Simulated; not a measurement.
# Bands by layer and vacuum level of bilayer T-CdBr2

Wanted: the bands by layer, the work function or ionisation potential, and valence spectra of bilayer T-CdBr2. Spin–orbit coupling is left out of the bands unless a step names it.

Calculated with an electronic-structure code; DFT, LDA, plane-wave PAW, default files, scalar-relativistic.

Most raw output is cut from this account.

The database entry behind the starting cell has ideal inner coordinates that were not refined, so it need not match the best structure at ambient conditions.

**1. The structure**

The structure is hexagonal, space group P6_3mc (No. 186). Conventional cell: a = 3.985 Å, b = 3.985 Å, c = 12.561 Å, α = 90.00°, β = 90.00°, γ = 120.00°. Nearest to Cd lie 6 Br at 2.79 Å. Nearest to Br lie 3 Cd at 2.79 Å. Nearest to Br lie 3 Cd at 2.79 Å. Farther neighbours and most contacts between anions are not listed.

Structure file:

```cif
data_structure
_symmetry_space_group_name_H-M 'P6_3mc'
_symmetry_Int_Tables_number 186
_cell_length_a 3.9850
_cell_length_b 3.9850
_cell_length_c 12.5610
_cell_angle_alpha 90.000
_cell_angle_beta 90.000
_cell_angle_gamma 120.000
_cell_volume 172.75
loop_
_atom_site_label
_atom_site_type_symbol
_atom_site_symmetry_multiplicity
_atom_site_Wyckoff_symbol
_atom_site_fract_x
_atom_site_fract_y
_atom_site_fract_z
_atom_site_occupancy
Cd1 Cd 2 b 0.66667 0.33333 0.87500 1
Br1 Br 2 a 0.00000 0.00000 0.75000 1
Br2 Br 2 b 0.66667 0.33333 0.50000 1
```

**2. The crystal that the slab is cut from**

The crystal itself, as given and without relaxation, is the reference for what the surface changes.

input.yaml reads:

```yaml
crystal:
  lattice:
    - [3.985, 0.0, 0.0]
    - [-1.9925, 3.4511112341, 0.0]
    - [0.0, 0.0, 12.561]
  atoms:
    - { symbol: Cd, position: [0.6666666667, 0.3333333333, 0.875] }
    - { symbol: Cd, position: [0.3333333333, 0.6666666667, 0.375] }
    - { symbol: Br, position: [0.0, 0.0, 0.75] }
    - { symbol: Br, position: [0.0, 0.0, 0.25] }
    - { symbol: Br, position: [0.6666666667, 0.3333333333, 0.5] }
    - { symbol: Br, position: [0.3333333333, 0.6666666667, 0.0] }
kpoints:
  mp_grid: { grid: [12, 12, 4] }
scf:
  occupations: { method: fermi_dirac, width: 0.02 }
  n_extra_bands: 12
hamiltonian:
  xc: lda
  pseudopotentials: { kind: paw }
output:
  forces: true
  stress: true
  efg: { contact_densities: true }
  dos:
    projected: true
    de: 0.05
    e_range: [-30, 12]
    nscf_kmesh: { grid: [12, 12, 4] }
```

Run with:

```
$ dft run input.yaml --threads 4 --pin off --max-ram 12288MiB --backend cpu --events-out ev --progress --plain --runs-dir out
```

Elapsed: 21 s, on 4 threads of Arm Neoverse V1, shared host; peak memory 0.58 GiB; 83 s of CPU time.

This step gave:

- free energy: -27016.0637 eV
- Fermi energy: 5.251 eV
- symmetry operations: 12
- pressure: -2.490 GPa
- gap on the k-mesh: 2.528 eV
- zero of energy: valence-band maximum
- share of occupied states in no projected shell: 0.0081 of the occupied states in the window

Recipe: projected DOS times atomic cross section and asymmetry factor (unpolarised light, 45° from the beam), occupied states only, Fermi edge at 20 K, a Lorentzian width of 0.2 eV growing by 0.08 eV per eV of binding energy, and a resolution of 0.45 eV. Curves are cut 10 eV under the photon energy, above any shell that the free atom's threshold puts out of reach, or at the lower edge of the window: 11.2 eV at 21.2 eV, 15.4 eV at 100 eV, 15.4 eV at 1486.7 eV, 15.4 eV at 8047.8 eV and 15.4 eV at 9251.7 eV. Matrix elements of the solid and inelastic losses aren't modelled, nor non-dipole terms, which matter above 3 keV.

How the area divides among the shells (%):

```csv
shell,21.2 eV,100 eV,1486.7 eV,8047.8 eV,9251.7 eV
Cd 5s,0.0,1.0,0.6,2.6,2.9
Cd 4d,26.1,53.4,64.9,30.7,27.5
Br 4s,0.0,17.3,11.1,36.4,39.6
Br 4p,73.8,28.3,23.4,30.2,29.8
```

Cross sections used, in Mb an electron:

```csv
shell,21.2 eV,100 eV,1486.7 eV,8047.8 eV,9251.7 eV
Cd 5s,0.0084,0.020,3.6e-4,1.4e-5,1.0e-5
Cd 4d,0.96,0.086,0.0026,1.1e-5,6.4e-6
Br 4s,-,0.072,0.0013,3.9e-5,2.9e-5
Br 4p,3.2,0.032,8.7e-4,9.9e-6,6.5e-6
```

**3. Relaxation**

System of this step: CdBr2. The cell holds 6 atoms: 4 Br and 2 Cd. Its edges and angles: a = 3.985 Å, b = 3.985 Å, c = 24.421 Å, α = 90.0°, β = 90.0°, γ = 120.0°. It derives from CdBr2. How the cell was made: sheets cut from a layered crystal; 2 sheets. Regions: L1, 1 atom (1 Br); L2, 1 atom (1 Cd); L3, 1 atom (1 Br); rest, 3 atoms (2 Br and 1 Cd). Vacuum lies along c.

The cut or typed positions aren't at rest, and spectra shift with geometry, so the relaxation comes first. A dispersion term is on, which sets the spacing of the sheets. Its parameters are those fitted for PBE, a rough choice beside LDA, which binds strongly by itself.

input.yaml reads:

```yaml
crystal:
  lattice:
    - [3.985, 0.0, 0.0]
    - [-1.9925, 3.451111234, 0.0]
    - [0.0, 0.0, 24.42075]
  atoms:
    - { symbol: Br, position: [0.333333333, 0.666666667, 0.692884125] }
    - { symbol: Cd, position: [0.666666667, 0.333333333, 0.628589417] }
    - { symbol: Br, position: [0.0, 0.0, 0.564294708] }
    - { symbol: Br, position: [0.666666667, 0.333333333, 0.435705292] }
    - { symbol: Cd, position: [0.333333333, 0.666666667, 0.371410583] }
    - { symbol: Br, position: [0.0, 0.0, 0.307115875] }
kpoints:
  mp_grid: { grid: [6, 6, 1] }
scf:
  occupations: { method: fermi_dirac, width: 0.02 }
  n_extra_bands: 8
hamiltonian:
  xc: lda
  pseudopotentials: { kind: paw }
  dispersion: d3bj
output:
  forces: true
  write_potential: true
  volumetric_format: []
relax:
  f_tol: 0.03
  max_steps: 45
  cell: { fix: [c, alpha, beta] }
```

Elapsed: 12 s, on 4 threads; peak memory 0.55 GiB.

Relaxation path:

```csv
step,energy less that of the first step (eV),largest force component (eV/Å),pressure (GPa),volume (Å³)
1,0.0000,0.4450,-1.94,335.85
2,-0.1902,0.2820,0.31,315.29
3,-0.1873,0.3689,-0.04,308.41
4,-0.2141,0.0299,-0.16,312.77
5,-0.2167,0.0056,-0.02,312.34
6*,-0.2144,0.0055,-0.02,312.34
```

Relaxation steps marked * repeat the geometry before them on a plane-wave basis chosen anew for their cell, so energy and pressure can jump there. Relaxation step 3 was tried and not accepted.

The run keeps the 6 symmetry operations that it works with, so distortions that break them were not tested.

```csv
cell as run,before,after,change
a (Å),3.985,3.843,-3.6 %
b (Å),3.985,3.843,-3.6 %
```

The atoms that moved most (Å, along periodic axes as changes of fractional coordinates times the final cell, across vacuum about the mean position):

```csv
atom,dx,dy,dz,length
Br6,0.000,0.000,0.192,0.192
Br1,0.000,0.000,-0.192,0.192
Cd5,0.000,0.000,0.189,0.189
Cd2,0.000,0.000,-0.188,0.188
Br3,0.000,0.000,-0.180,0.180
Br4,0.000,0.000,0.179,0.179
```

Final coordinates:

```xyz
6
Lattice="3.8430 0.0000 0.0000 -1.9215 3.3281 0.0000 0.0000 0.0000 24.4208" Properties=species:S:1:pos:R:3
Br    0.0000    2.2188   16.7288
Cd    1.9215    1.1094   15.1623
Br    0.0000    0.0000   13.6005
Br    1.9215    1.1094   10.8193
Cd    0.0000    2.2188    9.2591
Br    0.0000    0.0000    7.6922
```

This step gave:

```
free energy                                                         : -27017.6245 eV
Fermi energy                                                        : 0.6152 eV
symmetry operations                                                 : 6
pressure                                                            : -0.02309 GPa
gap on the k-mesh                                                   : 3.006 eV
ionisation potential, upper face                                    : 7.121 eV
upper vacuum level less the lowest empty level (Kohn–Sham affinity) : 4.114 eV
ionisation potential, lower face                                    : 7.121 eV
```

The relaxation ends with a largest force component of 0.0055 eV/Å.

[end of part 1 of 3]

[Logs are printed without paths, hosts, clocks, repeated set-up lines and the standing remarks that a program may print on its own settings, such as how far it seeks lower states.]

[Hosts, paths, dates, database ids (printed as entryN), source tags and the programs' standing remarks are cut or masked in the printed files.]

[Maps of the electrostatic potential energy from the program leave out the sawtooth potential of an applied field or a dipole correction, so their vacuum need not be flat; work functions include it.]
